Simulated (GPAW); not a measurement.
**Energy-loss spectra of TePb at finite momentum**

What would EELS show for TePb at finite q?

Main program and level: GPAW 26.7.0; DFT, LDA, plane-wave PAW (GPAW data sets), scalar-relativistic, RPA, finite momentum transfer.

**1. The starting structure**

The structure is cubic, space group Fm-3m (No. 225). The conventional cell has a = 6.462 Å, b = 6.462 Å, c = 6.462 Å, α = 90.00°, β = 90.00°, γ = 90.00°. Nearest to Pb lie 6 Te at 3.23 Å. Nearest to Te lie 6 Pb at 3.23 Å. Farther neighbours and most contacts between anions are not listed.

**2. Ground state**

First the ground state: is it a metal or has it a gap?

This step: DFT, LDA, plane-wave PAW (GPAW data sets), scalar-relativistic, ground state (GPAW 26.7.0).

The input, gs.py:

```python
from ase import Atoms
from ase.dft.bandgap import bandgap
from gpaw import GPAW, PW, FermiDirac

atoms = Atoms(['Pb', 'Te'],
              cell=[[0.00000000, 3.23100000, 3.23100000],
                    [3.23100000, 0.00000000, 3.23100000],
                    [3.23100000, 3.23100000, 0.00000000]],
              scaled_positions=[[0.00000000, 0.00000000, 0.00000000],
                                [0.50000000, 0.50000000, 0.50000000]],
              pbc=[True, True, True])
atoms.calc = GPAW(mode=PW(400), xc='LDA', kpts={'size': (6, 6, 6), 'gamma': True},
                  occupations=FermiDirac(0.05), maxiter=150, txt='gs.txt')
print('energy (eV)', atoms.get_potential_energy())
print('Fermi level (eV)', atoms.calc.get_fermi_level())
print('valence electrons', atoms.calc.get_number_of_electrons())
print('gap (eV)', bandgap(atoms.calc, output=None)[0])
print('direct gap (eV)', bandgap(atoms.calc, direct=True, output=None)[0])
atoms.calc.write('gs.gpw')
```

Command:

```sh
$ OMP_NUM_THREADS=1 python gs.py
```

Numbers of over 12 decimals in the logs are rounded to 6 here.

The program printed:

```text
__  _  _
 | _ |_)|_||  |
 |__||  | ||/\| - 26.7.0

Versions:
  Python: 3.12.14
  ASE:    3.29.0
  Numpy:  2.5.5
  Scipy:  1.18.1
  Libxc:  7.0.0

Input parameters:
  mode=PW(ecut=400.0),
  kpts=MonkhorstPack(size=(6, 6, 6), gamma=True),
  maxiter=150,
  occupations=Occupations(name='fermi-dirac', width=0.05, fixmagmom=False),
  xc=XC(name='LDA')

Diagonalizing LCAO Hamiltonian
Converting LCAO to pw mode

[...]
|          2 |       -11.265 |     2.000 |
|          3 |       -11.265 |     2.000 |
[...]
|         11 |         9.300 |     0.000 |
|         12 |         9.300 |     0.000 |

Gap: 0.617 eV
Transition (v -> c):
  (s=0, k=15, n=9, [0.50, 0.50, 0.50]) -> (s=0, k=15, n=10, [0.50, 0.50, 0.50])
No difference between direct/indirect transitions

--- standard output ---
energy (eV) -8.993924
Fermi level (eV) 5.644674
valence electrons 20.0
gap (eV) 0.616531
direct gap (eV) 0.616531
[key lines of the parts left out:]
Converged in 8 steps
Free energy:      -8.993954
dipole moment: (-27.419551, -27.419551, -27.419551)  # |e|*Ang
```

Run time: 5.2 s. Hardware: 1 thread of Arm Neoverse V2, shared host; peak memory 0.14 GiB.

Read-outs, printed or worked out from the files:

* energy: -8.994 eV
* Fermi energy: 5.645 eV
* gap on the k-mesh: 0.6165 eV
* direct gap on the mesh: 0.6165 eV
* electrons: 20

There is a gap, 0.62 eV on this mesh (points off the mesh can give less).

**3. Loss at finite momentum**

The inverse dielectric function at finite momentum is what electrons and inelastic X-rays measure.

This step: DFT, LDA, plane-wave PAW (GPAW data sets), scalar-relativistic, RPA, finite momentum transfer (GPAW 26.7.0).

The input, eels.py:

```python
import numpy as np
from gpaw.response.df import DielectricFunction

df = DielectricFunction('full.gpw', frequencies={'type': 'nonlinear', 'domega0': 0.03, 'omega2': 8},
                        ecut=50,
                        eta=0.05,
                        nbands=43,
                        txt='df.txt')
for i, q_c in enumerate([[0.0000000000, 0.1250000000, 0.0000000000], [0.0000000000, 0.2500000000, 0.0000000000], [0.0000000000, 0.5000000000, 0.0000000000]]):
    df.get_eels_spectrum(xc='RPA', q_c=np.array(q_c), filename=f'eels_{i}.csv')
```

Command:

```sh
$ OMP_NUM_THREADS=1 python eels.py
```

The program printed:

```text
Using integrator: PointIntegrator
NonLinearFrequencyDescriptor(from 0.000 to 49.084 eV, 463 points)
Nonperiodic BCs:  [False False False]
Using integrator: PointIntegrator
NonLinearFrequencyDescriptor(from 0.000 to 49.084 eV, 463 points)
Nonperiodic BCs:  [False False False]

Calculating chi0 body with:
    Ground state adapter containing:
    Number of spins: 1
    Number of kpoints: 4096
    Number of irreducible kpoints: 145
    Number of completely occupied states: 10
    Number of partially occupied states: 10

    Linear response parametrization:
    q_c: [0.0, 0.125, 0.0]
    Number of frequency points: 463
    Planewave cutoff: 50.0
    Number of bands: 43
    Number of planewaves: 59
    Broadening (eta): 0.05

Integrating chi0 body.

Symmetries of q_c:
    Direct symmetries (Uq -> q): 6
    Indirect symmetries (TUq -> q): 0
In total 6 allowed symmetries.

816 groups of equivalent kpoints. 80.078125% reduction.

Integral kind: spectral function
```

Wall time 2.5 min (1 thread); peak memory 0.31 GiB.

This step gave:

| Property | Result |
| --- | --- |
| centre of weight of the strongest loss peak in the window | 14.21 eV |

The momentum lies along (0.58, -0.58, 0.58); shown as far as the bands summed reach, 28 eV; sum at mesh points, not converged in k. The loss function −Im 1/ε(q,E) by energy loss; read off at these points:

| energy loss (eV) | q = 0.21 Å⁻¹ | q = 0.42 Å⁻¹ | q = 0.84 Å⁻¹ |
| --- | --- | --- | --- |
| 0.00 | 0 | 0 | 0 |
| 0.50 | 4.5e-4 | 3.8e-4 | 2.8e-4 |
| 1.00 | 0.00139 | 9.2e-4 | 6.1e-4 |
| 1.50 | 0.00565 | 0.00400 | 0.00163 |
| 2.00 | 0.00993 | 0.00751 | 0.00567 |
| 2.50 | 0.0154 | 0.0179 | 0.00897 |
| 3.00 | 0.0188 | 0.0260 | 0.0184 |
| 3.50 | 0.0342 | 0.0331 | 0.0286 |
| 4.00 | 0.0428 | 0.0312 | 0.0481 |
| 4.50 | 0.0766 | 0.0383 | 0.0689 |
| 5.00 | 0.130 | 0.0557 | 0.0801 |
| 5.50 | 0.236 | 0.0937 | 0.111 |
| 6.00 | 0.328 | 0.144 | 0.118 |
| 6.50 | 0.282 | 0.249 | 0.149 |
| 7.00 | 0.340 | 0.380 | 0.163 |
| 7.50 | 0.381 | 0.499 | 0.192 |
| 8.00 | 0.324 | 0.719 | 0.413 |
| 8.50 | 0.370 | 0.512 | 0.715 |
| 9.00 | 0.431 | 0.451 | 0.617 |
| 9.50 | 0.571 | 0.422 | 0.426 |
| 10.00 | 0.573 | 0.486 | 0.487 |
| 10.50 | 0.653 | 0.549 | 0.413 |
| 11.00 | 0.755 | 0.760 | 0.477 |
| 11.50 | 0.971 | 0.814 | 0.501 |
| 12.00 | 1.19 | 0.979 | 0.516 |
| 12.50 | 1.38 | 1.10 | 0.563 |
| 13.00 | 1.59 | 1.19 | 0.689 |
| 13.50 | 1.91 | 1.40 | 0.753 |
| 14.00 | 2.30 | 1.72 | 0.723 |
| 14.40 | 2.75 | 1.95 | 0.886 |
| 14.50 | 2.67 | 1.95 | 0.908 |
| 14.77 | 2.18 | 2.15 | 0.900 |
| 15.00 | 2.02 | 2.03 | 0.919 |
| 15.50 | 1.44 | 1.67 | 0.946 |
| 16.00 | 1.17 | 1.29 | 1.06 |
| 16.50 | 1.04 | 1.14 | 0.953 |
| 17.00 | 0.841 | 1.02 | 0.978 |
| 17.50 | 0.670 | 0.782 | 0.906 |
| 18.00 | 0.826 | 0.876 | 1.04 |
| 18.50 | 0.998 | 1.06 | 1.10 |
| 18.62 | 1.11 | 1.18 | 1.26 |
| 19.00 | 0.988 | 1.09 | 1.31 |
| 19.50 | 1.01 | 1.17 | 1.49 |
| 20.00 | 0.849 | 1.04 | 1.56 |
| 20.50 | 0.862 | 1.05 | 1.62 |
| 20.69 | 0.960 | 1.19 | 1.74 |
| 20.82 | 1.08 | 1.30 | 1.68 |
| 21.00 | 1.02 | 1.19 | 1.61 |
| 21.50 | 0.879 | 0.965 | 1.27 |
| 22.00 | 0.895 | 0.925 | 1.09 |
| 22.50 | 0.796 | 0.783 | 1.01 |
| 23.00 | 0.636 | 0.666 | 0.836 |
| 23.50 | 0.515 | 0.528 | 0.673 |
| 24.00 | 0.459 | 0.447 | 0.529 |
| 24.50 | 0.441 | 0.425 | 0.481 |
| 25.00 | 0.406 | 0.396 | 0.475 |
| 25.50 | 0.382 | 0.371 | 0.427 |
| 26.00 | 0.370 | 0.359 | 0.403 |
| 26.50 | 0.400 | 0.380 | 0.393 |
| 27.00 | 0.403 | 0.382 | 0.406 |
| 27.50 | 0.381 | 0.366 | 0.386 |

The most distinct maxima of the loss function −Im 1/ε(q,E) (q = 0.21 Å⁻¹) lie at 14.4 and 18.6 eV, the highest at 14.4 eV.

**4. What came out**

```
centre of weight of the strongest loss peak in the window (loss at finite momentum, q = 0.21 per Å) : 14.2 eV
```

What this shows: At q = 0.21 Å⁻¹ the loss function has distinct maxima near 14.4 eV, 18.7 eV and 20.9 eV. Heights and fine structure depend on the k-mesh and the broadening typed. Spin-orbit coupling is left out although heavy atoms are present. The window ends at 28 eV, and stronger loss can lie above it. Excitons are missing, and the LDA gap shifts the onset of loss.

[Machine, clock and banner lines and Python warnings are left out of the logs.]

[Logs are printed without paths, hosts, clocks, repeated set-up lines and the standing remarks that a program may print on its own settings, such as how far it seeks lower states.]

[Hosts, paths, dates, database ids (printed as entryN), source tags and the programs' standing remarks are cut or masked in the printed files.]
